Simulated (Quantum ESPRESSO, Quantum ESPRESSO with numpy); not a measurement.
# Band extrema and thermoelectric coefficients of MgO2, part 5 of 5

Aim: where do the bands of MgO2 have their extrema, how heavy are electrons and holes, and what Seebeck coefficient follows?

Quantum ESPRESSO 7.5; DFT PBEsol, scalar-relativistic, plane waves, PseudoDojo stringent norm-conserving pseudopotentials.

So far, gap on the ground-state mesh (eV): step 2 (a first look on a coarse mesh) 2.17; step 3 (relaxing the structure) 2.49. The relaxed cell has a = 3.169, c = 10.370 Å (conventional setting).

### 7. Effective masses

Central differences along 13 directions give the curvature at each extremum. Two step lengths are used, which the caption names.

The input, bands.in:

```
 &control
  verbosity = 'high'
    calculation='bands',
    prefix='x',
    outdir='./tmp',
    pseudo_dir='./pseudo',
 /
 &system
  nbnd = 20
    ibrav=0,
    nat=3,
    ntyp=2,
    ecutwfc=92.0,
    occupations='fixed',
 /
 &electrons
  diago_full_acc = .true.
  diago_thr_init = 1.0d-9
    conv_thr=1.0d-12,
    mixing_beta=0.7,
    electron_maxstep=100,
 /
ATOMIC_SPECIES
 Mg     24.3050  Mg.upf
 O      15.9990  O.upf
CELL_PARAMETERS angstrom
     1.584393517    0.914750024    3.456714107
    -1.584393517    0.914750024    3.456714107
     0.000000000   -1.829500047    3.456714107
ATOMIC_POSITIONS crystal
 Mg     0.000000000   0.000000000   0.000000000
 O      0.429122485   0.429122485   0.429122485
 O      0.570877515   0.570877515   0.570877515
K_POINTS crystal
 106
  -0.500000000 -0.500000000 -0.500000000 1
  -0.489913438 -0.510086562 -0.500000000 1
  -0.494176520 -0.494176520 -0.511646959 1
  -0.477993875 -0.477993875 -0.477993875 1
  -0.488749901 -0.503014455 -0.508235644 1
  -0.496985545 -0.511250099 -0.491764356 1
  -0.477307043 -0.491571596 -0.484439319 1
  -0.508428404 -0.522692957 -0.515560681 1
      [... 98 more points cut here ...]
```

Run with:

```sh
$ OMP_NUM_THREADS=1 mpirun -n 4 pw.x -nk 4 -in bands.in > bands.out
```

Log:

```text
[banner, memory and clock lines left out]
Program PWSCF v.7.5

     Atomic positions and unit cell read from directory:
     ./tmp/x.save/

     Message from routine setup:
     using ibrav=0 with symmetry is DISCOURAGED, use correct ibrav instead

     G-vector sticks info

     bravais-lattice index     =            0
     lattice parameter (alat)  =       7.3907  a.u.
     unit-cell volume          =     202.8508 (a.u.)^3
     number of atoms/cell      =            3
     number of atomic types    =            2
     number of electrons       =        22.00
     number of Kohn-Sham states=           20
     kinetic-energy cutoff     =      92.0000  Ry
     charge density cutoff     =     368.0000  Ry
     Exchange-correlation= PBESOL
                           (   1   4  10   8   0   0   0)

     celldm(1)=   7.390724  celldm(2)=   0.000000  celldm(3)=   0.000000
     celldm(4)=   0.000000  celldm(5)=   0.000000  celldm(6)=   0.000000

     crystal axes: (cart. coord. in units of alat)
               a(1) = (   0.405112   0.233891   0.883843 )
               a(2) = (  -0.405112   0.233891   0.883843 )
               a(3) = (   0.000000  -0.467783   0.883843 )

     reciprocal axes: (cart. coord. in units 2 pi/alat)
               b(1) = (  1.234227  0.712581  0.377141 )
               b(2) = ( -1.234227  0.712581  0.377141 )
               b(3) = (  0.000000 -1.425163  0.377141 )

     PseudoPot. # 1 for Mg read from file:
     ./pseudo/Mg.upf
     Pseudo is Norm-conserving, Zval = 10.0
     Using radial grid of 1510 points,  4 beta functions with:
                l(1) =   0
                l(2) =   0
                l(3) =   1
                l(4) =   1

     PseudoPot. # 2 for O  read from file:
     ./pseudo/O.upf
     Pseudo is Norm-conserving + core correction, Zval =  6.0
     Using radial grid of  936 points,  5 beta functions with:
                l(1) =   0
                l(2) =   0
                l(3) =   1
                l(4) =   1
                l(5) =   2

     atomic species   valence    mass     pseudopotential
     Mg               10.00    24.30500     Mg( 1.00)
     O                 6.00    15.99900     O ( 1.00)

     12 Sym. Ops., with inversion, found

   Cartesian axes

     site n.     atom                  positions (alat units)
         1        Mg     tau(   1) = (   0.0000000   0.0000000   0.0000000  )
         2        O      tau(   2) = (  -0.0000000   0.0000000   1.1378313  )
         3        O      tau(   3) = (  -0.0000000   0.0000000   1.5136990  )

   Crystallographic axes

     site n.     atom                  positions (cryst. coord.)
         1        Mg     tau(   1) = (  0.0000000  0.0000000  0.0000000  )
         2        O      tau(   2) = (  0.4291225  0.4291225  0.4291225  )
         3        O      tau(   3) = (  0.5708775  0.5708775  0.5708775  )

     number of k points=   106
                       cart. coord. in units 2pi/alat
        k(    1) = (  -0.0000000   0.0000000  -0.5657111), wk =   0.0188679
        k(    2) = (   0.0248982   0.0000000  -0.5657111), wk =   0.0188679
        k(    3) = (  -0.0000000   0.0248982  -0.5657111), wk =   0.0188679
        k(    4) = (  -0.0000000  -0.0000000  -0.5408128), wk =   0.0188679
        k(    5) = (   0.0176057   0.0176057  -0.5657111), wk =   0.0188679
        k(    6) = (   0.0176057  -0.0176057  -0.5657111), wk =   0.0188679
        [...]

                       cryst. coord.
        k(    1) = (  -0.5000000  -0.5000000  -0.5000000), wk =   0.0188679
        k(    2) = (  -0.4899134  -0.5100866  -0.5000000), wk =   0.0188679
        k(    3) = (  -0.4941765  -0.4941765  -0.5116470), wk =   0.0188679
        k(    4) = (  -0.4779939  -0.4779939  -0.4779939), wk =   0.0188679
        k(    5) = (  -0.4887499  -0.5030145  -0.5082356), wk =   0.0188679
        k(    6) = (  -0.4969855  -0.5112501  -0.4917644), wk =   0.0188679
        [...]

     Dense  grid:    24141 G-vectors     FFT dimensions: (  45,  45,  45)

     Dynamical RAM for                 wfc:       0.92 MB

     Dynamical RAM for     wfc (w. buffer):       0.92 MB

     Dynamical RAM for           str. fact:       0.74 MB

     Dynamical RAM for           local pot:       0.00 MB

     Dynamical RAM for          nlocal pot:       1.57 MB

     Dynamical RAM for                qrad:       2.20 MB

     Dynamical RAM for          rho,v,vnew:       3.19 MB

     Dynamical RAM for           G-vectors:       1.57 MB

     Dynamical RAM for          h,s,v(r/c):       0.07 MB

     Dynamical RAM for          <psi|beta>:       0.01 MB

     Dynamical RAM for                 psi:       1.85 MB

     Dynamical RAM for                hpsi:       1.85 MB

     Dynamical RAM for      wfcinit/wfcrot:       1.85 MB

     The potential is recalculated from file :
     ./tmp/x.save/charge-density

     Starting wfcs are   13 randomized atomic wfcs +    7 random wfcs

     Band Structure Calculation
     Davidson diagonalization with overlap

     Computing kpt #:     1  of    27 on this pool

     Computing kpt #:     2  of    27 on this pool

     Computing kpt #:     3  of    27 on this pool

     Computing kpt #:     4  of    27 on this pool

     Computing kpt #:     5  of    27 on this pool

     Computing kpt #:     6  of    27 on this pool

     Computing kpt #:     7  of    27 on this pool

     Computing kpt #:     8  of    27 on this pool

     Computing kpt #:     9  of    27 on this pool

     Computing kpt #:    10  of    27 on this pool

     Computing kpt #:    11  of    27 on this pool

     Computing kpt #:    12  of    27 on this pool

     Computing kpt #:    13  of    27 on this pool

     Computing kpt #:    14  of    27 on this pool

     Computing kpt #:    15  of    27 on this pool

     Computing kpt #:    16  of    27 on this pool

[...]
Computing kpt #:    20  of    27 on this pool

     Computing kpt #:    21  of    27 on this pool

     Computing kpt #:    22  of    27 on this pool

     Computing kpt #:    23  of    27 on this pool

     Computing kpt #:    24  of    27 on this pool

     Computing kpt #:    25  of    27 on this pool

     Computing kpt #:    26  of    27 on this pool

     Computing kpt #:    27  of    27 on this pool

     ethr =  1.00E-09,  avg # of iterations = 20.5

     End of band structure calculation

          k =-0.0000 0.0000-0.5657 (  3008 PWs)   bands (ev):

   -66.3819 -33.3761 -33.3382 -33.3382 -14.3742  -9.4684   1.6105   2.7079
     2.7079   6.7513   6.7513   9.1690  11.6144  16.3687  21.0389  21.0389
    23.8620  23.8620  24.1877  28.5390

          k = 0.0249 0.0000-0.5657 (  3004 PWs)   bands (ev):

   -66.3819 -33.3760 -33.3383 -33.3382 -14.3737  -9.4662   1.6076   2.7020
     2.7066   6.7412   6.7503   9.1753  11.6270  16.3746  20.9953  21.0468
    23.8368  23.8656  24.2382  28.5735

          k =-0.0000 0.0249-0.5657 (  3002 PWs)   bands (ev):

   -66.3819 -33.3760 -33.3383 -33.3382 -14.3737  -9.4662   1.6076   2.7020
     2.7066   6.7412   6.7503   9.1753  11.6270  16.3746  20.9953  21.0468
    23.8366  23.8659  24.2382  28.5735

          k =-0.0000-0.0000-0.5408 (  3002 PWs)   bands (ev):

   -66.3819 -33.3760 -33.3382 -33.3382 -14.3772  -9.4608   1.5953   2.7099
     2.7099   6.7477   6.7477   9.1775  11.6254  16.3652  21.0376  21.0376
    23.8710  23.8710  24.1883  28.4956

     [... levels at further points cut ...]
          k = 0.0287-0.0287-0.5945 (  3005 PWs)   bands (ev):

   -66.3819 -33.3760 -33.3385 -33.3383 -14.3767  -9.4524   1.5829   2.6964
     2.7054   6.7152   6.7488   9.1970  11.6625  16.3798  20.9271  21.0547
    23.7948  23.8969  24.3201  28.5714

     XML data file, pseudopotentials, collected wavefunctions
```

It took 12 s on 4 MPI ranks of Arm Neoverse V2, shared host; peak memory 0.08 GiB.

Numbers from this step:

* gap: 2.418 eV
* least direct gap at the extrema: 2.418 eV

Principal masses from central differences at 0.008 and 0.03 1/Å; none where several bands meet, where no mass tensor could be fitted or where the gap at the point is too small for a parabola; 0.04 and 0.08 1/Å away from Γ, extrapolated to zero step, since the plane-wave count jumps with k. Band extrema:

| band | point | k1 | k2 | k3 | valleys in the zone | degeneracy | E - E_VBM (eV) | direct gap there (eV) | m1 (m_e) | m2 (m_e) | m3 (m_e) | DOS mass of one valley (m_e) | conductivity mass (m_e) | non-parabolicity (1/eV) |
| --- | --- | --- | --- | --- | --- | --- | --- | --- | --- | --- | --- | --- | --- | --- |
| conduction | T | -0.5 | -0.5 | 0.5 | 1 | 1 | 2.418 | 2.418 | 0.714 | 0.95 | 0.95 | 0.864 | 0.856 | - |
| valence | T | -0.5 | -0.5 | 0.5 | 1 | 2 | 0 | 2.418 | - | - | - | - | - | - |

Cartesian directions of the cell. Directional masses, by row:

| band | point | branch from the edge | offset from the edge (eV) | m along 100 (m_e) | m along 010 (m_e) | m along 001 (m_e) | m along 110 (m_e) | m along 101 (m_e) | m along 011 (m_e) | m along 111 (m_e) |
| --- | --- | --- | --- | --- | --- | --- | --- | --- | --- | --- |
| conduction | T | 1 | 0 | 0.95 | 0.95 | 0.714 | 0.95 | 0.816 | 0.816 | 0.856 |
| valence | T | 1 | 0 | 5.84 | 5.85 | 1.7 | 5.85 | 3.45 | 1.53 | 9.67 |
| valence | T | 2 | 0 | 0.602 | 0.602 | 1.7 | 0.602 | 0.824 | 1.18 | 0.663 |

The band alignment (eV, zero at the valence-band maximum):

|  | energy (eV) |
| --- | --- |
| conduction T | 2.42 |
| valence T | 0.00 |
| valence T | 0.00 |

The refined gap is 2.418 eV, 72 meV under the value on the ground-state mesh, which misses an extremum.

### 8. Transport from the interpolated bands

The bands are interpolated by star functions and summed on a fine mesh. With rigid bands and one relaxation time τ, the Seebeck coefficient is free of τ and the conductivities scale with it.

This step: DFT PBEsol, scalar-relativistic, plane waves, PseudoDojo stringent norm-conserving pseudopotentials (Quantum ESPRESSO with numpy post-processing).

Numbers from this step:

```yaml
hole_density_of_states_mass_at_300_k: 6.44 m_e, all valleys
electron_density_of_states_mass_at_300_k: 0.894 m_e, all valleys; rough where light
gap_used: 2.418 eV
```

Rigid bands, constant relaxation time; rows that the mesh does not resolve are left out; y agrees with x. Transport, by row, the first 40 of 48 rows:

| T (K) | doping (cm^-3, + holes) | mu - E_VBM (eV) | S x (uV/K) | S z (uV/K) | sigma/tau x (1/(Ω m s)) | sigma/tau z (1/(Ω m s)) | kappa_e/tau x (W/(m K s)) | kappa_e/tau z (W/(m K s)) | S² sigma/tau x (W/(m K² s)) | S² sigma/tau z (W/(m K² s)) | R_H, B along z (cm³/C) | Lorenz number (1e-8 V²/K²) | conductivity mass (m_e) | minority/majority carriers | mean S with tau ~ 1/DOS (uV/K) |
| --- | --- | --- | --- | --- | --- | --- | --- | --- | --- | --- | --- | --- | --- | --- | --- |
| 300 | -1.00e21 | 2.762 | -28.8 | -34.1 | 1.89e19 | 3.19e19 | 1.35e14 | 2.31e14 | 1.57e10 | 3.71e10 | -0.00628 | 2.39 | 1.21 | 1.60e-47 | -11.7 |
| 300 | -3.00e20 | 2.584 | -60.2 | -64.8 | 6.97e18 | 1.04e19 | 4.74e13 | 7.23e13 | 2.52e10 | 4.38e10 | -0.0209 | 2.29 | 1.04 | 5.30e-44 | -32.6 |
| 300 | -1.00e20 | 2.496 | -112.7 | -116.7 | 2.55e18 | 3.64e18 | 1.59e13 | 2.33e13 | 3.23e10 | 4.96e10 | -0.0627 | 2.1 | 0.968 | 4.90e-42 | -76.2 |
| 300 | -3.00e19 | 2.439 | -194.6 | -198.1 | 7.97e17 | 1.12e18 | 4.60e12 | 6.65e12 | 3.02e10 | 4.38e10 | -0.209 | 1.95 | 0.936 | 1.50e-40 | -149.6 |
| 300 | -1.00e19 | 2.402 | -281.8 | -285.1 | 2.69e17 | 3.75e17 | 1.50e12 | 2.17e12 | 2.14e10 | 3.05e10 | -0.628 | 1.89 | 0.926 | 1.80e-39 | -233.5 |
| 300 | -3.00e18 | 2.368 | -382.8 | -386 | 8.12e16 | 1.13e17 | 4.48e11 | 6.43e11 | 1.19e10 | 1.68e10 | -2.1 | 1.86 | 0.922 | 2.20e-38 | -333.1 |
| 300 | -1.00e18 | 2.339 | -476.6 | -479.8 | 2.71e16 | 3.76e16 | 1.49e11 | 2.14e11 | 6.15e9 | 8.67e9 | -6.29 | 1.86 | 0.921 | 2.10e-37 | -426.5 |
| 300 | -1.00e17 | 2.279 | -674.7 | -677.8 | 2.71e15 | 3.77e15 | 1.49e10 | 2.13e10 | 1.23e9 | 1.73e9 | -62.9 | 1.85 | 0.92 | 2.10e-35 | -624.4 |
| 300 | 1.00e17 | 0.2151 | 924.7 | 928.4 | 1.28e15 | 1.62e15 | 6.87e9 | 9.23e9 | 1.09e9 | 1.39e9 | 67.2 | 1.83 | 2.02 | 2.10e-35 | 882 |
| 300 | 1.00e18 | 0.1555 | 726.3 | 730 | 1.28e16 | 1.62e16 | 6.87e10 | 9.23e10 | 6.75e9 | 8.62e9 | 6.72 | 1.83 | 2.02 | 2.10e-37 | 683.6 |
| 300 | 3.00e18 | 0.1271 | 631.6 | 635.3 | 3.84e16 | 4.85e16 | 2.06e11 | 2.77e11 | 1.53e10 | 1.96e10 | 2.24 | 1.83 | 2.03 | 2.30e-38 | 589 |
| 300 | 1.00e19 | 0.0958 | 528 | 531.7 | 1.28e17 | 1.62e17 | 6.88e11 | 9.24e11 | 3.56e10 | 4.57e10 | 0.672 | 1.84 | 2.03 | 2.10e-39 | 485.3 |
| 300 | 3.00e19 | 0.067 | 433.7 | 437.5 | 3.83e17 | 4.85e17 | 2.07e12 | 2.78e12 | 7.21e10 | 9.28e10 | 0.224 | 1.84 | 2.03 | 2.30e-40 | 391 |
| 300 | 1.00e20 | 0.0343 | 331.1 | 335.2 | 1.27e18 | 1.61e18 | 6.97e12 | 9.35e12 | 1.40e11 | 1.81e11 | 0.0667 | 1.87 | 2.03 | 1.90e-41 | 288.4 |
| 300 | 3.00e20 | 0.0014 | 240.1 | 244.8 | 3.79e18 | 4.80e18 | 2.14e13 | 2.87e13 | 2.18e11 | 2.88e11 | 0.0219 | 1.92 | 2.05 | 1.80e-42 | 197.5 |
| 300 | 1.00e21 | -0.0446 | 150.2 | 156.1 | 1.22e19 | 1.57e19 | 7.43e13 | 1.00e14 | 2.76e11 | 3.84e11 | 0.00631 | 2.06 | 2.1 | 9.20e-44 | 108.9 |
| 600 | -1.00e21 | 2.753 | -57.3 | -67.7 | 1.84e19 | 3.16e19 | 2.49e14 | 4.44e14 | 6.06e10 | 1.45e11 | -0.00634 | 2.29 | 1.23 | 9.00e-24 | -25.7 |
| 600 | -3.00e20 | 2.569 | -112.4 | -121.3 | 6.66e18 | 1.02e19 | 8.17e13 | 1.33e14 | 8.41e10 | 1.50e11 | -0.0211 | 2.1 | 1.08 | 1.00e-21 | -70.7 |
| 600 | -1.00e20 | 2.467 | -185.6 | -193.6 | 2.39e18 | 3.53e18 | 2.72e13 | 4.29e13 | 8.22e10 | 1.32e11 | -0.0632 | 1.95 | 1.02 | 2.30e-20 | -137.7 |
| 600 | -3.00e19 | 2.387 | -280.3 | -287.8 | 7.38e17 | 1.07e18 | 8.06e12 | 1.26e13 | 5.79e10 | 8.89e10 | -0.211 | 1.88 | 0.995 | 3.60e-19 | -229 |
| 600 | -1.00e19 | 2.325 | -372.1 | -379.5 | 2.48e17 | 3.60e17 | 2.68e12 | 4.17e12 | 3.43e10 | 5.18e10 | -0.632 | 1.85 | 0.988 | 3.50e-18 | -319.7 |
| 600 | -3.00e18 | 2.26 | -474.9 | -482.2 | 7.46e16 | 1.08e17 | 8.01e11 | 1.25e12 | 1.68e10 | 2.51e10 | -2.11 | 1.85 | 0.986 | 4.10e-17 | -422 |
| 600 | -1.00e18 | 2.203 | -569.3 | -576.6 | 2.49e16 | 3.60e16 | 2.67e11 | 4.15e11 | 8.07e9 | 1.20e10 | -6.32 | 1.84 | 0.985 | 3.70e-16 | -516.2 |
| 600 | -1.00e17 | 2.084 | -767.5 | -774.8 | 2.49e15 | 3.60e15 | 2.67e10 | 4.15e10 | 1.47e9 | 2.16e9 | -63.2 | 1.84 | 0.985 | 3.70e-14 | -714.4 |
| 600 | 1.00e17 | 0.4852 | 1015 | 1024 | 1.17e15 | 1.56e15 | 1.19e10 | 1.69e10 | 1.21e9 | 1.64e9 | 60.5 | 1.74 | 2.17 | 3.70e-14 | 971.5 |
| 600 | 1.00e18 | 0.3661 | 816.5 | 825.5 | 1.17e16 | 1.56e16 | 1.19e11 | 1.69e11 | 7.81e9 | 1.06e10 | 6.05 | 1.74 | 2.17 | 3.70e-16 | 773.1 |
| 600 | 3.00e18 | 0.3093 | 721.8 | 730.9 | 3.51e16 | 4.69e16 | 3.56e11 | 5.08e11 | 1.83e10 | 2.50e10 | 2.02 | 1.74 | 2.17 | 4.10e-17 | 678.4 |
| 600 | 1.00e19 | 0.247 | 618.1 | 627.2 | 1.17e17 | 1.56e17 | 1.19e12 | 1.69e12 | 4.47e10 | 6.15e10 | 0.605 | 1.74 | 2.17 | 3.70e-18 | 574.8 |
| 600 | 3.00e19 | 0.1899 | 523.6 | 532.7 | 3.51e17 | 4.69e17 | 3.56e12 | 5.09e12 | 9.62e10 | 1.33e11 | 0.201 | 1.74 | 2.17 | 4.10e-19 | 480.3 |
| 600 | 1.00e20 | 0.1266 | 420.4 | 429.5 | 1.17e18 | 1.56e18 | 1.19e13 | 1.70e13 | 2.06e11 | 2.88e11 | 0.0603 | 1.74 | 2.17 | 3.60e-20 | 377.4 |
| 600 | 3.00e20 | 0.0668 | 327.1 | 336.3 | 3.49e18 | 4.67e18 | 3.57e13 | 5.10e13 | 3.73e11 | 5.29e11 | 0.0199 | 1.75 | 2.18 | 3.80e-21 | 285 |
| 600 | 1.00e21 | -0.0056 | 228.3 | 237.6 | 1.14e19 | 1.55e19 | 1.19e14 | 1.71e14 | 5.95e11 | 8.75e11 | 0.00582 | 1.78 | 2.21 | 2.80e-22 | 189.6 |
| 900 | -1.00e21 | 2.737 | -84.3 | -99.7 | 1.77e19 | 3.11e19 | 3.36e14 | 6.41e14 | 1.26e11 | 3.10e11 | -0.00644 | 2.19 | 1.27 | 1.00e-15 | -42.3 |
| 900 | -3.00e20 | 2.542 | -153.8 | -167.1 | 6.27e18 | 9.97e18 | 1.08e14 | 1.90e14 | 1.48e11 | 2.78e11 | -0.0214 | 2 | 1.13 | 4.30e-14 | -104.5 |
| 900 | -1.00e20 | 2.421 | -235.2 | -247.5 | 2.22e18 | 3.41e18 | 3.62e13 | 6.23e13 | 1.23e11 | 2.09e11 | -0.064 | 1.91 | 1.08 | 6.20e-13 | -182.2 |
| 900 | -3.00e19 | 2.314 | -333.8 | -345.7 | 6.81e17 | 1.03e18 | 1.08e13 | 1.85e13 | 7.58e10 | 1.24e11 | -0.213 | 1.86 | 1.06 | 8.20e-12 | -279 |
| 900 | -1.00e19 | 2.224 | -426.9 | -438.7 | 2.28e17 | 3.46e17 | 3.61e12 | 6.15e12 | 4.16e10 | 6.66e10 | -0.639 | 1.85 | 1.05 | 7.80e-11 | -371.6 |
| 900 | -3.00e18 | 2.13 | -530.1 | -541.8 | 6.87e16 | 1.04e17 | 1.08e12 | 1.84e12 | 1.93e10 | 3.05e10 | -2.13 | 1.85 | 1.05 | 8.80e-10 | -474.6 |
| 900 | -1.00e18 | 2.044 | -624.6 | -636.3 | 2.29e16 | 3.46e16 | 3.61e11 | 6.14e11 | 8.94e9 | 1.40e10 | -6.39 | 1.84 | 1.05 | 7.90e-9 | -569.1 |
| 900 | -1.00e17 | 1.865 | -822.9 | -834.6 | 2.29e15 | 3.46e15 | 3.61e10 | 6.14e10 | 1.55e9 | 2.41e9 | -63.9 | 1.84 | 1.05 | 8.00e-7 | -767.4 |

Mean of the diagonal. Seebeck coefficient against p-type doping:

| p-type doping (cm^-3) | 300 K (μV/K) | 600 K (μV/K) | 900 K (μV/K) |
| --- | --- | --- | --- |
| 1.0e17 | 926 | 1018 | 1065 |
| 1.0e18 | 728 | 820 | 866 |
| 3.0e18 | 633 | 725 | 772 |
| 1.0e19 | 529 | 621 | 668 |
| 3.0e19 | 435 | 527 | 573 |
| 1.0e20 | 332 | 423 | 470 |
| 3.0e20 | 242 | 330 | 376 |
| 1.0e21 | 152 | 231 | 274 |

The density of states by energy, zero at the valence-band maximum; read off at these points:

| energy (eV) | density of states (states/eV/cell) |
| --- | --- |
| -1.40 | 1.54 |
| -1.20 | 2.38 |
| -1.00 | 2.33 |
| -0.86 | 2.55 |
| -0.80 | 2.27 |
| -0.60 | 1.91 |
| -0.40 | 1.86 |
| -0.20 | 1.69 |
| 0.00 | 0.11 |
| 0.20 | 0 |
| 0.40 | 0 |
| 0.60 | 0 |
| 0.80 | 0 |
| 1.00 | 0 |
| 1.20 | 0 |
| 1.40 | 0 |
| 1.60 | 0 |
| 1.80 | 0 |
| 2.00 | 0 |
| 2.20 | 0 |
| 2.40 | 0 |
| 2.60 | 0.096 |
| 2.80 | 0.182 |
| 3.00 | 0.278 |
| 3.20 | 0.4 |
| 3.40 | 0.640 |
| 3.60 | 1.06 |
| 3.80 | 1.45 |

Settings: bands on 12×12×12 points, 1094 star functions (5 a point), sums on 72×72×72; no shift of the gap.

The thermal density-of-states mass of electrons, 0.89 mₑ, agrees with 0.86 mₑ from the curvature and the valley count.

### 9. Results

```
gap                                                      : 2.418 eV, direct
valence-band maximum                                     : T
conduction-band minimum                                  : T
electron masses (mₑ)                                     : 0.714, 0.95, 0.95
hole masses along [100], from the top branch down (mₑ)   : 5.84, 0.602
hole masses along [001], from the top branch down (mₑ)   : 1.7, 1.7
Seebeck coefficient at 300 K, n-type 1e19 cm⁻³ (x, y, z) : -282, -282, -285 µV/K
Seebeck coefficient at 300 K, p-type 1e19 cm⁻³ (x, y, z) : 528, 528, 532 µV/K
```

MgO2 has a direct gap of 2.42 eV at this level, from T to T, with conductivity masses of 0.86 mₑ (from the curvature) for electrons and 2.0 mₑ (thermal average) for holes. The valence top is 2-fold degenerate, so holes have several branches whose masses depend on direction. At 1e20 cm⁻³ and 300 K the power factor over τ is larger for holes, by a factor of 4.0; equal relaxation times are assumed, which favours heavy bands. Between 1e17 and 1e18 cm⁻³ the Seebeck coefficient of holes falls by 198 µV/K, the (k/e) ln 10 = 198 µV/K a decade of a non-degenerate gas. Semilocal functionals usually give gaps that are too small, and light masses that are too light along with them.

[Launcher and loader lines and one remark on files are left out of these logs.]

[Logs are printed without paths, hosts, clocks, repeated set-up lines and the standing remarks that a program may print on its own settings, such as how far it seeks lower states.]

[Hosts, paths, dates, database ids (printed as entryN), source tags and the programs' standing remarks are cut or masked in the printed files.]
